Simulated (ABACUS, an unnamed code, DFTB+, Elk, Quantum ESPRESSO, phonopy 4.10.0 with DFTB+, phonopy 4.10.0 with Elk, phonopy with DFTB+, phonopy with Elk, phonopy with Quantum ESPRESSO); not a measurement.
# Sn (Fd-3m): zone-centre modes from displaced atoms, part 2 of 2

Aim: the zone-centre modes of Sn (Fd-3m) from the forces on displaced atoms, in more than one program.

Quantum ESPRESSO 7.5; DFT PBE, plane waves, GBRV ultrasoft pseudopotentials (first level; the others are named where they enter).

So far, highest optical zone-centre mode (no LO-TO term) (cm⁻¹): step 5 (force constants by phonopy, Quantum ESPRESSO PBE (own cell)) 180.

The database entry behind the starting cell differs from later determinations by our own check (about 0.3 % short, nanocrystals), so it need not match the best structure at ambient conditions.

### Step 8. From forces to phonons, Elk PBE

Level of this step: DFT PBE, all-electron LAPW, scalar-relativistic valence (phonopy 4.10.0 with Elk).

File phonons.py:

```python
import numpy as np
import phonopy

ph = phonopy.load('phonopy_disp.yaml', produce_fc=False, is_nac=False)
f = np.load('forces.npy')
ph.forces = f - f.mean(axis=1, keepdims=True)
ph.produce_force_constants()
ph.symmetrize_force_constants()
ph.run_qpoints([[0, 0, 0]])
print('THz', np.round(ph.qpoints.frequencies[0], 3))
ph.set_irreps([0, 0, 0], degeneracy_tolerance=0.05)
ph.show_irreps()
```

On the command line:

```bash
$ python phonons.py
```

The log of the run:

```text
THz [-0.    -0.    -0.     5.497  5.497  5.497]

-------------------------------
  Irreducible representations
-------------------------------
q-point: [0. 0. 0.]
Point group: m-3m
Point group at q-point: m-3m

Original rotation matrices:

     1         2         3         4         5         6
 --------  --------  --------  --------  --------  --------
  1  0  0   1  1  1   0  1  0   0  0 -1   0  0  1  -1  0  0
  0  1  0   0  0 -1   1  0  0   1  1  1  -1 -1 -1   0 -1  0
  0  0  1  -1  0  0  -1 -1 -1   0 -1  0   1  0  0   1  1  1

     7         8         9        10        11        12
 --------  --------  --------  --------  --------  --------
 -1 -1 -1   0 -1  0   0  0  1  -1  0  0  -1 -1 -1   0 -1  0
  0  0  1  -1  0  0   0  1  0   0  0 -1   1  0  0   1  1  1
  0  1  0   0  0 -1  -1 -1 -1   0 -1  0   0  0  1  -1  0  0

    13        14        15        16        17        18
 --------  --------  --------  --------  --------  --------
  1  0  0   1  1  1   0  1  0   0  0 -1  -1 -1 -1   0 -1  0
 -1 -1 -1   0 -1  0   0  0  1  -1  0  0   0  1  0   0  0 -1
  0  1  0   0  0 -1   1  0  0   1  1  1   1  0  0   1  1  1

    19        20        21        22        23        24
 --------  --------  --------  --------  --------  --------
  0  0  1  -1  0  0   0  1  0   0  0 -1   1  0  0   1  1  1
  1  0  0   1  1  1  -1 -1 -1   0 -1  0   0  0  1  -1  0  0
  0  1  0   0  0 -1   0  0  1  -1  0  0  -1 -1 -1   0 -1  0

    25        26        27        28        29        30
 --------  --------  --------  --------  --------  --------
 -1  0  0  -1 -1 -1   0 -1  0   0  0  1   0  0 -1   1  0  0
  0 -1  0   0  0  1  -1  0  0  -1 -1 -1   1  1  1   0  1  0
  0  0 -1   1  0  0   1  1  1   0  1  0  -1  0  0  -1 -1 -1

    31        32        33        34        35        36
 --------  --------  --------  --------  --------  --------
  1  1  1   0  1  0   0  0 -1   1  0  0   1  1  1   0  1  0
[...]
37        38        39        40        41        42
 --------  --------  --------  --------  --------  --------
[...]
43        44        45        46        47        48
 --------  --------  --------  --------  --------  --------
[...]
Transformation matrix:

-0.500  0.000 -0.500
 0.000  0.500  0.500
 0.500  0.500  0.000

Rotation matrices after transformation matrix:

     E        C4       C4^2       C4       C4^2       C2
 --------  --------  --------  --------  --------  --------
[...]
C4^2       C2        C3        C2        C3        C4
 --------  --------  --------  --------  --------  --------
[...]
C3        C2        C3        C4        C3        C4
 --------  --------  --------  --------  --------  --------
[...]
C3        C2        C3        C2        C3        C4
 --------  --------  --------  --------  --------  --------
[...]
i        S4        sgh       S4        sgh       sgd
 --------  --------  --------  --------  --------  --------
[...]
sgh       sgd       S6        sgd       S6        S4
 --------  --------  --------  --------  --------  --------
[...]
0 -1  0  -1  0  0  -1  0  0   0  1  0   1  0  0   0 -1  0
  0  0  1   0  0  1   0 -1  0  -1  0  0   0  1  0   1  0  0

    S6        sgd       S6        S4        S6        S4
 --------  --------  --------  --------  --------  --------
  0  0  1   0  0  1   0  0  1   0  0  1   0 -1  0  -1  0  0
 -1  0  0   0  1  0   1  0  0   0 -1  0   0  0 -1   0  0 -1
  0  1  0   1  0  0   0 -1  0  -1  0  0  -1  0  0   0  1  0

    S6        sgd       S6        sgd       S6        S4
 --------  --------  --------  --------  --------  --------
  0  1  0   1  0  0   0  1  0   1  0  0   0 -1  0  -1  0  0
  0  0 -1   0  0 -1   0  0  1   0  0  1   0  0  1   0  0  1
  1  0  0   0 -1  0  -1  0  0   0  1  0   1  0  0   0 -1  0

Character table:

  1 (  -0.000): T1u
    ( 3,   0.0) ( 1,   0.0) ( 1, 180.0) ( 1,   0.0) ( 1, 180.0) ( 1, 180.0)
    ( 1, 180.0) ( 1, 180.0) ( 0,   0.0) ( 1, 180.0) ( 0,   0.0) ( 1,   0.0)
    ( 0,   0.0) ( 1, 180.0) ( 0,   0.0) ( 1,   0.0) ( 0,   0.0) ( 1,   0.0)
    ( 0,   0.0) ( 1, 180.0) ( 0,   0.0) ( 1, 180.0) ( 0,   0.0) ( 1,   0.0)
    ( 3, 180.0) ( 1, 180.0) ( 1,   0.0) ( 1, 180.0) ( 1,   0.0) ( 1,   0.0)
    ( 1,   0.0) ( 1,   0.0) ( 0,   0.0) ( 1,   0.0) ( 0,   0.0) ( 1, 180.0)
    ( 0,   0.0) ( 1,   0.0) ( 0,   0.0) ( 1, 180.0) ( 0,   0.0) ( 1, 180.0)
    ( 0,   0.0) ( 1,   0.0) ( 0,   0.0) ( 1,   0.0) ( 0,   0.0) ( 1, 180.0)

  4 (   5.497): T2g
    ( 3,   0.0) ( 1, 180.0) ( 1, 180.0) ( 1, 180.0) ( 1, 180.0) ( 1,   0.0)
    ( 1, 180.0) ( 1,   0.0) ( 0,   0.0) ( 1,   0.0) ( 0,   0.0) ( 1, 180.0)
    ( 0,   0.0) ( 1,   0.0) ( 0,   0.0) ( 1, 180.0) ( 0,   0.0) ( 1, 180.0)
    ( 0,   0.0) ( 1,   0.0) ( 0,   0.0) ( 1,   0.0) ( 0,   0.0) ( 1, 180.0)
    ( 3,   0.0) ( 1, 180.0) ( 1, 180.0) ( 1, 180.0) ( 1, 180.0) ( 1,   0.0)
    ( 1, 180.0) ( 1,   0.0) ( 0,   0.0) ( 1,   0.0) ( 0,   0.0) ( 1, 180.0)
    ( 0,   0.0) ( 1,   0.0) ( 0,   0.0) ( 1, 180.0) ( 0,   0.0) ( 1, 180.0)
    ( 0,   0.0) ( 1,   0.0) ( 0,   0.0) ( 1,   0.0) ( 0,   0.0) ( 1, 180.0)
```

Numbers from this step:

```yaml
highest_optical_zone_centre_mode_no_lo_to_term: 183.4 cm⁻¹
lowest_optical_zone_centre_mode: 183.4 cm⁻¹
```

No LO-TO term; unit eigenvectors of the mass-weighted matrix. Modes at Γ:

```
mode  frequency (cm⁻¹)  symmetry
   1               0.0       T1u
   2               0.0       T1u
   3               0.0       T1u
   4             183.4       T2g
   5             183.4       T2g
   6             183.4       T2g
```

The highest optical mode goes from 180.4 cm⁻¹ in the first level to 183.4 cm⁻¹ in the same cell.

### Step 9. Side by side: Quantum ESPRESSO PBE GBRV ultrasoft 40 (own cell) and Elk PBE

Modes are matched by rank at each shared wavevector, so modes of unlike symmetry can be paired where their order differs.

Worked out from the results:

```yaml
root_mean_square_difference: 2.92 cm⁻¹
largest_difference: 2.92 cm⁻¹
```

Mode numbers are those of the first run; the acoustic modes at Γ are left out. Frequencies side by side, by row:

```csv
q (reciprocal lattice),mode,Quantum ESPRESSO PBE GBRV ultrasoft 40 (own cell) (cm⁻¹),Elk PBE (cm⁻¹)
0 0 0,4,180.4,183.4
0 0 0,5,180.4,183.4
0 0 0,6,180.4,183.4
```

The largest difference on the solved modes is 2.9 cm⁻¹, 1.6 % of the first level's highest frequency.

### Step 10. Forces on displaced atoms, DFTB+ GFN1-xTB

Extended tight binding keeps a minimal basis and fitted matrix elements, to save cost against DFT; its parameters were fitted to molecules.

This step: GFN1-xTB tight binding, periodic (DFTB+ 25.1).

File forces.py:

```python
import os
import numpy as np
from ase.io import read, write
from ase.calculators.dftb import Dftb
from glob import glob

def calculator(label):
    return Dftb(label=label, directory=label, kpts={'size': (8, 8, 8), 'gamma': True}, Hamiltonian_='xTB', Hamiltonian_Method='GFN1-xTB',
                Hamiltonian_SCCTolerance=1e-8, Hamiltonian_MaxSCCIterations=200, Hamiltonian_Filling='Fermi { Temperature [K] = 1160 }',
                Hamiltonian_Mixer='Broyden { MixingParameter = 0.2 }')

forces = []
for name in sorted(glob('POSCAR-*')):
    atoms = read(name, format='vasp')
    atoms.calc = calculator(name.replace('POSCAR', 'disp'))
    forces.append(atoms.get_forces())
    print(name, 'energy', round(atoms.get_potential_energy(), 6), 'eV  largest force', round(float(abs(forces[-1]).max()), 5), 'eV/A', flush=True)
np.save('forces.npy', np.array(forces))
```

File POSCAR:

```
Sn
 1.0000000000000000
    -3.2938734999999983    0.0000000000000000    3.2938734999999983
     0.0000000000000000    3.2938734999999983    3.2938734999999983
    -3.2938734999999983    3.2938734999999983    0.0000000000000000
 Sn 
   2
Direct
  0.5000000000000000  0.5000000000000000  0.5000000000000000
  0.2500000000000000  0.2500000000000000  0.2500000000000000
```

File displace.py:

```python
import phonopy
from phonopy.interface.calculator import read_crystal_structure, write_supercells_with_displacements

cell, info = read_crystal_structure('POSCAR', interface_mode='vasp')
ph = phonopy.Phonopy(cell, supercell_matrix=[1, 1, 1], primitive_matrix='P')
ph.generate_displacements(distance=0.02)
write_supercells_with_displacements('vasp', ph.supercell, ph.supercells_with_displacements)
ph.save('phonopy_disp.yaml')
print(len(ph.supercells_with_displacements), 'displaced supercells of', len(ph.supercell), 'atoms')
```

On the command line:

```bash
$ python displace.py
$ OMP_NUM_THREADS=2 python forces.py
```

The log of the run:

```text
POSCAR-001 energy -139.636533 eV  largest force 0.13057 eV/A
```

Numbers from this step:

| Property | Result |
| --- | --- |
| net force left over, by displaced cell | 0 eV/Å |

The largest force component is 0.13 eV/Å.

### Step 11. From forces to phonons, DFTB+ GFN1-xTB

phonons.py is that of step 8.

On the command line:

```bash
$ python phonons.py
```

The log of the run:

```text
THz [-0.    -0.    -0.     6.166  6.166  6.166]

-------------------------------
  Irreducible representations
-------------------------------
q-point: [0. 0. 0.]
Point group: m-3m
Point group at q-point: m-3m

Original rotation matrices:

     1         2         3         4         5         6
 --------  --------  --------  --------  --------  --------
  1  0  0   1  1  1   0  1  0   0  0 -1   0  0  1  -1  0  0
  0  1  0   0  0 -1   1  0  0   1  1  1  -1 -1 -1   0 -1  0
  0  0  1  -1  0  0  -1 -1 -1   0 -1  0   1  0  0   1  1  1

     7         8         9        10        11        12
 --------  --------  --------  --------  --------  --------
[...]
13        14        15        16        17        18
 --------  --------  --------  --------  --------  --------
[...]
37        38        39        40        41        42
[...]
43        44        45        46        47        48
[...]
Transformation matrix:

-0.500  0.000 -0.500
 0.000  0.500  0.500
 0.500  0.500  0.000

[...]
C4^2       C2        C3        C2        C3        C4
[...]
C3        C2        C3        C4        C3        C4
[...]
C3        C2        C3        C2        C3        C4
[...]
i        S4        sgh       S4        sgh       sgd
[...]
sgh       sgd       S6        sgd       S6        S4
[...]
S6        sgd       S6        S4        S6        S4
 --------  --------  --------  --------  --------  --------
[...]
S6        sgd       S6        sgd       S6        S4
 --------  --------  --------  --------  --------  --------
[...]
0  0 -1   0  0 -1   0  0  1   0  0  1   0  0  1   0  0  1
  1  0  0   0 -1  0  -1  0  0   0  1  0   1  0  0   0 -1  0

Character table:

  1 (  -0.000): T1u
    ( 3,   0.0) ( 1,   0.0) ( 1, 180.0) ( 1,   0.0) ( 1, 180.0) ( 1, 180.0)
    ( 1, 180.0) ( 1, 180.0) ( 0,   0.0) ( 1, 180.0) ( 0,   0.0) ( 1,   0.0)
    ( 0,   0.0) ( 1, 180.0) ( 0,   0.0) ( 1,   0.0) ( 0,   0.0) ( 1,   0.0)
[...]
4 (   6.166): T2g
[...]
( 0,   0.0) ( 1,   0.0) ( 0,   0.0) ( 1, 180.0) ( 0,   0.0) ( 1, 180.0)
    ( 0,   0.0) ( 1,   0.0) ( 0,   0.0) ( 1,   0.0) ( 0,   0.0) ( 1, 180.0)
```

Numbers from this step:

```yaml
highest_optical_zone_centre_mode_no_lo_to_term: 205.7 cm⁻¹
lowest_optical_zone_centre_mode: 205.7 cm⁻¹
```

No LO-TO term; unit eigenvectors of the mass-weighted matrix. Modes at Γ:

```
mode  frequency (cm⁻¹)  symmetry
   1               0.0       T1u
   2               0.0       T1u
   3               0.0       T1u
   4             205.7       T2g
   5             205.7       T2g
   6             205.7       T2g
```

The highest optical mode goes from 180 cm⁻¹ in the first level to 206 cm⁻¹ in the same cell, which was relaxed with PBE and not with GFN1-xTB.

### Step 12. The two compared: Quantum ESPRESSO PBE GBRV ultrasoft 40 (own cell) and DFTB+ GFN1-xTB

Worked out from the results:

| Quantity | Value |
| --- | --- |
| root-mean-square difference | 25.23 cm⁻¹ |
| largest difference | 25.23 cm⁻¹ |

Optical modes, paired by symmetry label. Frequencies side by side, by row:

```
q (reciprocal lattice)  mode  Quantum ESPRESSO PBE GBRV ultrasoft 40 (own cell) (cm⁻¹)  DFTB+ GFN1-xTB (cm⁻¹)
                 0 0 0     4                                                     180.4                  205.7
                 0 0 0     5                                                     180.4                  205.7
                 0 0 0     6                                                     180.4                  205.7
```

The largest difference on the solved modes is 25.2 cm⁻¹, 14 % of the first level's highest frequency, on a mode that goes from 180 to 206 cm⁻¹.

### Step 13. All levels side by side

Results are set side by side.

Optical modes at the zone centre, no LO-TO term. Levels:

```csv
level,volume (Å³/atom),highest (cm⁻¹),median (cm⁻¹),lowest optical (cm⁻¹),imaginary modes
Quantum ESPRESSO PBE GBRV ultrasoft 40 (own cell),35.74,180.4,180.4,180.4,0
Elk PBE,35.74,183.4,183.4,183.4,0
DFTB+ GFN1-xTB,35.74,205.7,205.7,205.7,0
```

The highest mode spans 180.4 to 205.7 cm⁻¹ over the rows.

### Step 14. Results

* space group after relaxation: Fd-3m
* highest and lowest optical mode, Quantum ESPRESSO PBE GBRV ultrasoft 40 (own cell): 180 and 180 cm⁻¹
* highest and lowest optical mode, Elk PBE: 183 and 183 cm⁻¹
* highest and lowest optical mode, DFTB+ GFN1-xTB: 206 and 206 cm⁻¹
* highest optical zone-centre mode (no LO-TO term) (first level): 180.4 cm⁻¹

What this shows: With Quantum ESPRESSO PBE the optical modes of Sn at the zone centre lie at 180 cm⁻¹, so it is stable at Γ. In the first level's cell, Elk PBE misses Quantum ESPRESSO PBE GBRV ultrasoft 40 by 1.6 %, and DFTB+ GFN1-xTB, the farthest, misses it by 14 % of its highest frequency (root mean square). Elk PBE and DFTB+ GFN1-xTB stand 12 % apart by the same measure. Elk is the one all-electron program here; Quantum ESPRESSO PBE GBRV ultrasoft 40 (own cell) comes nearest to it, within 1.6 %. The levels ran on unlike k meshes (12×12×12 and 8×8×8), which enters the differences in a metal. Where modes are paired by rank, a crossing of modes can hide larger changes than these shares show. No phonons were obtained from ABACUS PBE. No row of the table has an imaginary mode at the zone centre; other wavevectors were not solved. Fitted and semiempirical models are trusted only near the systems that they were fitted to. These are harmonic frequencies at zero temperature: anharmonic shifts and linewidths and thermal expansion are left out. In a metal the frequencies hang on the k mesh and the smearing, most of all near Kohn anomalies. The electrons are smeared by 0.0999611 and 0.1 eV in the forces, which acts like an electron temperature; in a metal or semimetal, modes can move by several per cent with it and with the k mesh.

[Host names and launcher messages were left out of these logs when they were recorded.]

[Logs are printed without paths, hosts, clocks, repeated set-up lines and the standing remarks that a program may print on its own settings, such as how far it seeks lower states.]

[Hosts, paths, dates, database ids (printed as entryN), source tags and the programs' standing remarks are cut or masked in the printed files.]
